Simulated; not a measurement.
# Phonon-limited resistivity of TaC (Fm-3m)

Aim: how strongly do electrons couple to phonons in TaC (Fm-3m), and what resistivity does that give?

Calculated with an electronic-structure code; DFT PBE, scalar-relativistic, plane waves, PAW.

Experimental background.

For TaC (pressed powder pellet), “Superconductivity and topological aspects of the rock-salt carbides NbC and TaC” (2020, arxiv:2006.02321) gives, by specific heat: Sommerfeld coefficient γ (normal-state electronic specific-heat coefficient) 3.1 ± 0.8 mJ/(mol K²).

### 1. Set-up

It takes space group Fm-3m (No. 225, cubic). The conventional cell has a = 4.446 Å, b = 4.446 Å, c = 4.446 Å, α = 90.00°, β = 90.00°, γ = 90.00°. Nearest to Ta lie 6 C at 2.22 Å. Nearest to C lie 6 Ta at 2.22 Å. Farther neighbours are not listed.

### 2. Quick single point

A single point on a coarse mesh shows the starting pressure, whether the crystal is a metal and what a step costs.

Input file input.yaml:

```yaml
crystal:
  lattice:
    - [0.0, 2.223, 2.223]
    - [2.223, 0.0, 2.223]
    - [2.223, 2.223, 0.0]
  atoms:
    - { symbol: Ta, position: [0.0, 0.0, 0.0] }
    - { symbol: C, position: [0.5, 0.5, 0.5] }
kpoints:
  mp_grid: { grid: [8, 8, 8] }
hamiltonian:
  xc: pbe
scf:
  occupations: { method: gaussian, width: 0.1 }
output:
  forces: true
  stress: true
  eigenvalues: true
```

Launch:

```console
> dft run input.yaml --threads 4 --pin off --max-ram 10240MiB --backend cpu --events-out ev --progress --plain --runs-dir out
```

Numbers of over 12 decimals in the logs are rounded to 6 here.

Output:

```text
[the first part of the log is left out]
Internal energy: -10184.369423 eV  (E = F + TS)
E sigma→0 (E₀):  -10184.371988 eV
Entropy (-TS):   -0.005130 eV (-2.565 meV/atom)
Fermi energy:    20.361589 eV
--- Per-component energies (eV) ---
  E_band       = -62.076413
  E_kinetic    = 457.696700
  E_local      = -548.687800  (includes V_loc(G=0)·N_el)
  E_nonlocal   = 41.126181
  E_hartree    = 186.989692
  E_xc         = -268.374171
  E_vxc        = -266.104816  (∫ρ·V_xc dr)
  E_paw        = -8496.022141  (= ΣΔE_a)
  E_vpaw       = -120.086172  (= ΣTr[D̂ρ^β])
  E_aug_tail   = 0.000142  (compensation charges beyond the density's cutoff)
  E_ewald      = -1557.098026
  E_smearing   = -0.005130  (= −TS)
  E_closure    = 0.000000  (closes the sum)
  Σ components = -10184.374553   (vs F -10184.374553, Δ=0.00e0)
--- Forces (eV/Å), atoms counted from 1 ---
  atom   1  Ta    -0.00000000    -0.00000000    -0.00000000
  atom   2  C      0.00000000     0.00000000    -0.00000000
  max |Σ_I F_I| component: 1.31e-30 eV/Å
--- Stress (GPa, compression-positive) ---
        6.765612      -0.000000       0.000000
       -0.000000       6.765612      -0.000000
       -0.000000       0.000000       6.765612
  P = ⅓ Tr σ = 6.7656 GPa (67.656 kbar)
--- Band table (eV; the first three rows and the last of 29) ---
  k-point 0: bands = ["-48.5801", "-14.8486", "-14.8486", "-14.8486", "5.3168", "18.8143", "18.8143", "18.8143", "19.6649", "19.6649", "19.6649", "20.8269", "20.8269"]
  k-point 1: bands = ["-48.5732", "-14.9619", "-14.8600", "-14.8600", "5.7511", "17.1706", "17.6782", "17.6782", "19.4850", "19.4850", "20.4568", "23.0122", "23.0122"]
  k-point 2: bands = ["-48.5562", "-15.2264", "-14.8871", "-14.8871", "6.9269", "14.9011", "16.0316", "16.0316", "20.5936", "20.5936", "21.1889", "25.9702", "25.9702"]
  k-point 28: bands = ["-48.5162", "-15.3045", "-15.3045", "-15.1149", "8.3068", "14.8395", "15.1399", "15.1399", "21.7813", "21.7813", "24.3145", "25.1918", "26.6119"]
```

Elapsed: 0.48 s, on 4 threads of Intel Xeon Platinum 8259CL at 2.50GHz (Skylake/Cascade Lake), shared host; peak memory 0.34 GiB.

This step gave:

* pressure: 6.766 GPa
* volume per atom: 10.99 Å³
* metallic on mesh: yes
* gap on the k-mesh: 0 eV

The start is at 6.8 GPa on this mesh and has no gap.

### 3. Relaxing cell and atoms

Lattice constant and positions set the bands and the force constants, so the cell is relaxed first.

input.yaml, the sections that differ from step 2:

```yaml
kpoints:
  mp_grid: { grid: [12, 12, 12] }
relax:
  adjacent_minimum: "off"
  f_tol: 0.005
  max_steps: 80
  cell: { stress_tol: 0.05 }
# crystal, hamiltonian, scf, output: as in step 2
```

Output:

```text
[...]
Crystal: 2 atoms, lattice volume = 21.971 Å³
Basis set: ecut = 420 eV, 411 PW (Γ), exchange–correlation on 48×48×48 points (8 copies of the dense FFT grid, shifted against one another)
Bands: 13, of which v1, the nominal top of the filled ones, is band 9 counted from 1 (8 counted from 0)
Symmetry: 48 space group operations
[...]
k-points: 72 of 1728
[...]
SCF iter   1: F=—  HF=-10184.375472 eV  |F-HF|=—  |Δ(HF+E_count)|=         —  Δρ=1.91e-3  dr2=6.10e-4  ethr=1.77e-3  ⟨swp⟩=5.5  Hψ=4914  notcnv=0
[...]
SCF iter   6: F=-10184.375492 eV  HF=-10184.375492 eV  |F-HF|=9.24e-10  |Δ(HF+E_count)|=   5.93e-9  Δρ=3.56e-6  dr2=1.46e-9  ethr=3.45e-11  ⟨swp⟩=3.1  Hψ=3239  notcnv=0
SCF 1 converged in 6 iterations: F = -10184.375492 eV  dr2 = 1.46e-9
[...]
relax step   1: F+E_penalty+E_count = -10184.37549152 eV  Δ(F+E_penalty+E_count) = +0.000e0 eV  max|allowed force component| = 5.916e-30 eV/Å  Δτ_max = 0.0000 Å  P = +6.788 GPa  Ω = 21.971 Å³  (6 SCF iters, dr2 threshold 1.00e-7 eV, accepted)
Crystal: 2 atoms, lattice volume = 22.664 Å³
Basis set: ecut = 420 eV, 459 PW (Γ), exchange–correlation on 48×48×48 points (8 copies of the dense FFT grid, shifted against one another)
[...]
iter 1 solved again at ethr=6.28e-5 eV; its pass at ethr=3.10e-3 eV (dr2=1.07e-2 eV) is discarded
[...]
SCF iter   6: F=-10184.380571 eV  HF=-10184.380571 eV  |F-HF|=1.64e-11  |Δ(HF+E_count)|=   1.40e-9  Δρ=3.08e-7  dr2=2.16e-11  ethr=4.47e-12  ⟨swp⟩=1.1  Hψ=2590  notcnv=0
SCF 2 converged in 6 iterations: F = -10184.380571 eV  dr2 = 2.16e-11
relax step   2: F+E_penalty+E_count = -10184.38057066 eV  Δ(F+E_penalty+E_count) = -5.079e-3 eV  max|allowed force component| = 1.841e-30 eV/Å  Δτ_max = 0.0000 Å  P = -3.553 GPa  Ω = 22.664 Å³  energy of the carried Pulay correction = -1.323e-3 eV  (6 SCF iters, dr2 threshold 2.00e-7 eV, accepted)
Crystal: 2 atoms, lattice volume = 22.421 Å³
[...]
SCF iter   6: F=-10184.383834 eV  HF=-10184.383834 eV  |F-HF|=7.09e-11  |Δ(HF+E_count)|=  8.73e-11  Δρ=6.66e-7  dr2=9.40e-11  ethr=8.12e-12  ⟨swp⟩=1.2  Hψ=2490  notcnv=0
SCF 3 converged in 6 iterations: F = -10184.383834 eV  dr2 = 9.40e-11
relax step   3: F+E_penalty+E_count = -10184.38383382 eV  Δ(F+E_penalty+E_count) = -3.263e-3 eV  max|allowed force component| = 1.052e-29 eV/Å  Δτ_max = 0.0000 Å  P = -0.113 GPa  Ω = 22.421 Å³  energy of the carried Pulay correction = -8.641e-4 eV  (6 SCF iters, dr2 threshold 2.00e-7 eV, accepted)
[...]
relax step   4: F+E_penalty+E_count = -10184.38385122 eV  Δ(F+E_penalty+E_count) = -1.740e-5 eV  max|allowed force component| = 2.564e-30 eV/Å  Δτ_max = 0.0000 Å  P = -0.001 GPa  Ω = 22.413 Å³  energy of the carried Pulay correction = -8.495e-4 eV  (6 SCF iters, dr2 threshold 3.20e-8 eV, accepted)
[...]
SCF iter   8: F=-10184.384774 eV  HF=-10184.384774 eV  |F-HF|=0.00e0  |Δ(HF+E_count)|=  5.46e-12  Δρ=3.82e-10  dr2=4.11e-17  ethr=1.00e-12  ⟨swp⟩=2.3  Hψ=2633  notcnv=0
SCF 5 converged in 8 iterations: F = -10184.384774 eV  dr2 = 4.11e-17
relax step   5: F+E_penalty+E_count = -10184.38477400 eV  Δ(F+E_penalty+E_count) = -9.228e-4 eV  max|allowed force component| = 2.038e-30 eV/Å  Δτ_max = 0.0000 Å  P = +0.048 GPa  Ω = 22.413 Å³  stress off target by 4.76e-2 GPa  SCF on the basis re-selected at this cell (its energy is not comparable with the rows above)  (8 SCF iters)
basis re-selected at this cell: Δ(F+E_penalty+E_count) = -9.228e-4 eV, ΔP = +0.048 GPa vs the last step (what re-selecting the basis moved, of the pressure what is left beyond the Pulay correction that the steps carried, after the strain that the cell walked since its last selection, with what the two solves' SCF thresholds leave and, on support functions, any second-order correction that the steps lacked; it is no m [...]
SCF converged after 8 iterations
Free energy (F): -10184.384774 eV
[...]
Internal energy: -10184.379642 eV  (E = F + TS)
E sigma→0 (E₀):  -10184.382208 eV
Entropy (-TS):   -0.005132 eV (-2.566 meV/atom)
Fermi energy:    19.706028 eV
[...]
--- Stress (GPa, compression-positive) ---
        0.047581      -0.000000      -0.000000
       -0.000000       0.047581      -0.000000
       -0.000000      -0.000000       0.047581
  P = ⅓ Tr σ = 0.0476 GPa (0.476 kbar)
--- Band table (eV; the first three rows and the last of 72) ---
  k-point 0: bands = [... 5 lower, 18.4213, 18.4213, 18.4213, 19.2452, 19.2452, 19.2452, 20.3752, 20.3752]
  k-point 1: bands = [... 5 lower, 17.4982, 17.8995, 17.8995, 18.9062, 18.9062, 19.7575, 21.6157, 21.6157]
  k-point 2: bands = [... 5 lower, 16.0491, 16.7059, 16.7059, 19.3584, 19.3584, 20.2453, 23.4640, 23.4640]
  k-point 71: bands = [... 5 lower, 14.4936, 14.7666, 14.7666, 21.3140, 21.3140, 23.7591, 24.6002, 25.9631]
--- Relaxed structure (4 steps of the walk, 4 accepted, 1 SCFs on fresh bases) ---
  F+E_penalty+E_count = -10184.38477400 eV   max|allowed force component| = 2.038e-30 eV/Å   (the final SCF, on the basis selected at the relaxed cell)
  cell:  # Å, volume = 22.4132 Å³
    - [0, 2.237816, 2.237816]
    - [2.237816, 0, 2.237816]
    - [2.237816, 2.237816, 0]
  atoms:
    - { symbol: Ta, position: [0, 0, 0] }
    - { symbol: C, position: [0.5, 0.5, 0.5] }
```

Run time: 3.1 s. Hardware: 4 threads; peak memory 0.4 GiB; 9.8 s of CPU time.

Relaxation path:

| step | energy less that of the first step (eV) | largest force component (eV/Å) | pressure (GPa) | volume (Å³) |
| --- | --- | --- | --- | --- |
| 1 | 0.0000 | 0.0000 | 6.79 | 21.97 |
| 2 | -0.0051 | 0.0000 | -3.55 | 22.66 |
| 3 | -0.0083 | 0.0000 | -0.11 | 22.42 |
| 4 | -0.0084 | 0.0000 | 0.00 | 22.41 |
| 5* | -0.0093 | 0.0000 | 0.05 | 22.41 |

Relaxation steps marked * repeat the geometry before them on a plane-wave basis chosen anew for their cell, so energy and pressure can jump there.

The run keeps the 48 symmetry operations that it works with, so distortions that break them were not tested.

```csv
"conventional cell, symmetrised",before,after,change
a (Å),4.446,4.476,+0.7 %
b (Å),4.446,4.476,+0.7 %
c (Å),4.446,4.476,+0.7 %
volume (Å³/atom),10.99,11.21,+2.0 %
```

The relaxed structure:

```xyz
2
Lattice="0.0000 2.2378 2.2378 2.2378 0.0000 2.2378 2.2378 2.2378 0.0000" Properties=species:S:1:pos:R:3 pbc="T T T"
Ta    0.0000    0.0000    0.0000
C     2.2378    2.2378    2.2378
```

This step gave:

| Quantity | Value |
| --- | --- |
| pressure | 0.04758 GPa |
| volume per atom | 11.21 Å³ |

The largest force is now zero by symmetry and the largest stress component 0.048 GPa, small enough for phonons.

### 4. Phonons by linear response: q 2×2×2, k 6×6×6

Couplings are defined for a stable lattice alone, so phonons come first.

Input file input.yaml:

```yaml
crystal:
  lattice:
    - [0.0, 2.2378159786, 2.2378159786]
    - [2.2378159786, 0.0, 2.2378159786]
    - [2.2378159786, 2.2378159786, 0.0]
  atoms:
    - { symbol: Ta, position: [0.0, 0.0, 0.0] }
    - { symbol: C, position: [0.5, 0.5, 0.5] }
kpoints:
  mp_grid: { grid: [6, 6, 6] }
hamiltonian:
  xc: pbe
scf:
  occupations: { method: methfessel_paxton, width: 0.2 }
output:
  eigenvalues: true
phonons:
  method: dfpt
  qmesh: [2, 2, 2]
  temperatures: { t_max: 1000, t_step: 50 }
  qpath:
    path:
      - [[0.0, 0.0, 0.0], [0.5, 0.0, 0.5], [0.625, 0.25, 0.625]]
      - [[0.375, 0.375, 0.75], [0.0, 0.0, 0.0], [0.5, 0.5, 0.5], [0.5, 0.25, 0.75], [0.5, 0.0, 0.5]]
    npoints: 10
```

Output:

```text
[...]
Crystal: 2 atoms, lattice volume = 22.413 Å³
Basis set: ecut = 420 eV, 411 PW (Γ), exchange–correlation on 48×48×48 points (8 copies of the dense FFT grid, shifted against one another)
Bands: 13, of which v1, the nominal top of the filled ones, is band 9 counted from 1 (8 counted from 0)
Symmetry: 48 space group operations
k-points: 16 of 216
[...]
SCF iter   1: F=—  HF=-10184.380093 eV  |F-HF|=—  |Δ(HF+E_count)|=         —  Δρ=2.71e-3  dr2=1.51e-3  ethr=1.77e-3  ⟨swp⟩=5.0  Hψ=2425  notcnv=0  defer=2
automatic band count: the SCF goes on with 17 bands, as 13 were too few: they end inside the smearing window of the response
[...]
SCF iter   2: F=—  HF=-10184.379749 eV  |F-HF|=—  |Δ(HF+E_count)|=   3.44e-4  S|Δr|=    0.00e0  Δρ=1.73e-3  dr2=6.60e-4  ethr=8.88e-6  ⟨swp⟩=1.4  Hψ=412  notcnv=0  defer=2
[...]
SCF iter   9: F=-10184.379756 eV  HF=-10184.379756 eV  |F-HF|=1.82e-12  |Δ(HF+E_count)|=  3.64e-12  S|Δr|=    0.00e0  Δρ=2.04e-8  dr2=1.21e-13  ethr=1.00e-12  ⟨swp⟩=8.1  Hψ=1136  notcnv=0
SCF 1 converged in 9 iterations: F = -10184.379756 eV  dr2 = 1.21e-13
[...]
phonons: the bands overlap, so this run is a metal and interpolates without the dipole-dipole term. If the crystal is really an insulator or semiconductor, its LO-TO splitting is missing
NSCF: frozen V_eff on 16 k-points
[...]
DFPT response loops at q = (0, 0, 0) (fractional): preconditioner auto → Kerker (q_TF=auto, 2.605 Å⁻¹) (partly filled bands, converged f_vac=0.000); β = 1.00, the filter's whole step (`scf.mixing.beta` (0.50) is not read by the response loops under this deck's `scf.mixing.preconditioner`; to damp them name `kerker` or `kerker_dos`, under which they read `scf.mixing.beta`, and type it under 1.00, their step now; both keys bind the ground state too); Broyden in place of MSR1
[...]
SCF converged after 9 iterations
Stability not checked: this state was not tested for a lower state beside it, because cold or Methfessel-Paxton smearing, or corrected tetrahedra, fill the levels in a way that the test cannot read (fill_not_monotonic; see scf.lower_state_search)
Free energy (F): -10184.379756 eV
[...]
Internal energy: -10184.372715 eV  (E = F + TS)
E sigma→0 (E₀):  -10184.377995 eV
Entropy (-TS):   -0.007040 eV (-3.520 meV/atom)
Fermi energy:    19.668362 eV
[...]
--- Band table (eV; the first three rows and the last of 16) ---
  k-point 0: bands = [... 5 lower, 18.4399, 18.4399, 18.4399, 19.2134, 19.2134, 19.2134, 20.3973, 20.3973, ... 4 higher]
  k-point 1: bands = [... 5 lower, 16.0427, 16.6980, 16.6980, 19.3757, 19.3757, 20.2412, 23.4643, 23.4643, ... 4 higher]
  k-point 2: bands = [... 5 lower, 13.0951, 14.9215, 14.9215, 21.1466, 21.1466, 21.4486, 27.2674, 27.2674, ... 4 higher]
  k-point 15: bands = [... 5 lower, 14.8339, 14.8622, 15.1912, 19.7718, 22.7011, 23.7880, 24.2280, 26.2062, ... 4 higher]
--- Phonons (Γ-DFPT): 2 representative perturbations + reference (Σ response iterations 6) ---
  ASR residual: 1.457e-5 → 0.000e0 eV/Å²; symmetrization residual: 4.333e-8 eV/Å²
  ASR residual per site (eV/Å²): 7.65e-6 1.46e-5
  Γ frequencies (cm⁻¹): 0.00 0.00 0.00 528.07 528.07 528.07
--- Phonons (arbitrary-q DFPT): 3 irreducible q on the 2×2×2 mesh ---
  q = [0.0000, 0.0000, 0.0000] (star 1, of the zone-centre solve; hermiticity 7.50e-9, symmetrization 3.47e-13): 0.00 0.00 0.00 528.07 528.07 528.07
  q = [0.0000, 0.0000, -0.5000] (star 4, 2 solved perturbations on 68 of 216 k-point pairs; hermiticity 2.50e-14, symmetrization 1.83e-13): 93.46 93.46 160.89 616.28 616.28 689.06
  q = [0.0000, -0.5000, -0.5000] (star 3, 4 solved perturbations in 152 linear systems a pass and spin channel, the states on 46 of 216 k-point pairs; hermiticity 6.22e-8, symmetrization 2.91e-14): 142.20 142.20 171.90 508.87 508.87 550.93
  sum rule: each row above includes the acoustic sum rule's correction from the zone centre's row sums; it moved no ω² by more than (0.57 cm⁻¹)²
  mesh force constants: q→R imaginary residual 1.09e-17; ASR residual 1.457e-5 → 0.000e0 eV/Å²; symmetrization residual 5.329e-15 eV/Å²
  interpolated dispersion: 62 rows × 6 modes
  density of states and harmonic sums: on the 24×24×24 q-mesh, interpolated from the force constants of a 2×2×2 supercell (no non-analytic term)
  largest difference from the sums on the solved wave vectors: F 6.20e-2 eV, S 9.43e-5 and C_V 3.23e-5 eV/K
  zero-point energy: 0.132148 eV/cell   skipped modes (ω ≤ 0): 3   left out of the sums: 3.62e-5 of the cell's modes: C_V's classical limit lies that fraction below 3 k_B per atom; for a crystal, a wire or a layer, F and S can be off by more, and a phonons.interpolated_qmesh denser along its periods is the remedy for the sampling
```

Run time: 5 s. Hardware: 4 threads; peak memory 0.49 GiB.

The column dr2 measures how far the density is from self-consistency, as an energy; F and HF (Harris–Foulkes) agree once it is small.

This step gave:

```yaml
zero_point_energy: 0.1321 eV/cell
share_of_imaginary_modes_in_the_plain_interpolation_between_solved_wavevectors: 0
highest_frequency_solved_or_plainly_interpolated: 689.1 cm⁻¹
debye_temperature_second_moment: 787 K
```

Solved on the 2×2×2 mesh alone; all other wavevectors are interpolated. Phonon branches along the path, in cm⁻¹:

```
    point  branch 1  branch 2  branch 3  branch 4  branch 5  branch 6
        Γ         0         0         0       528       528       528
  halfway       104       104       134       559       559       576
        X       142       142       172       509       509       551
  halfway       138       144       168       519       528       560
        U       128       149       156       543       572       582
jump to K       128       149       156       543       572       582
  halfway        92       105       136       571       591       616
        Γ         0         0         0       528       528       528
  halfway        83        83       127       572       572       611
        L        94        94       161       616       616       689
  halfway       113       125       158       581       595       638
        W       136       150       150       552       573       573
  halfway       140       143       164       531       538       566
        X       142       142       172       509       509       551
```

The phonon branches as a text plot (rows in cm⁻¹):

```
    675 |                                      ******
    646 |                                    **      **
    617 |                   *****           *  ******  *
    589 |      **        *** *****         * **     ****** *
    560 |   *****************   *****     ***          **********
    531 |***     ***   ****         ******                  ***
    502 |           ***                                        **
    474 |
    445 |
    416 |
    388 |
    359 |
    330 |
    301 |
    273 |
    244 |
    215 |
    187 |
    158 |       ****************              *******************
    129 |    *********************          **       ************
    100 |   ****            ********      ** **********
     72 |  **                    ****    ****
     43 | **                        **  **
     14 |**                          ****
         Γ           X  U|K            Γ         L        W     X
```

Lowest modes at the softest wavevector of the mesh. Modes at q = (0.000, 0.000, 0.500), with each element's share of the kinetic energy:

| mode | frequency (cm⁻¹) | Ta % | C % |
| --- | --- | --- | --- |
| 1 | 93.5 | 100 | 0 |
| 2 | 93.5 | 100 | 0 |
| 3 | 160.9 | 100 | 0 |
| 4 | 616.3 | 0 | 100 |
| 5 | 616.3 | 0 | 100 |
| 6 | 689.1 | 0 | 100 |

Displacements in mode 2 (93.5 cm⁻¹), the largest set to 1, in the home cell:
```
Ta1  1.00 -0.46  0.54
C2   0.00  0.00  0.00
```

Displacements in mode 6 (689.1 cm⁻¹), the largest set to 1, in the home cell:
```
Ta1  0.00  0.00  0.00
C2   1.00  1.00 -1.00
```

Among the solved wavevectors the lowest mode, translations apart, is 93.5 cm⁻¹, so these are real on this k mesh.

(Part 1 of 4 ends here.)

[Logs are printed without paths, hosts, clocks, repeated set-up lines and the standing remarks that a program may print on its own settings, such as how far it seeks lower states.]

[Hosts, paths, dates, database ids (printed as entryN), source tags and the programs' standing remarks are cut or masked in the printed files.]
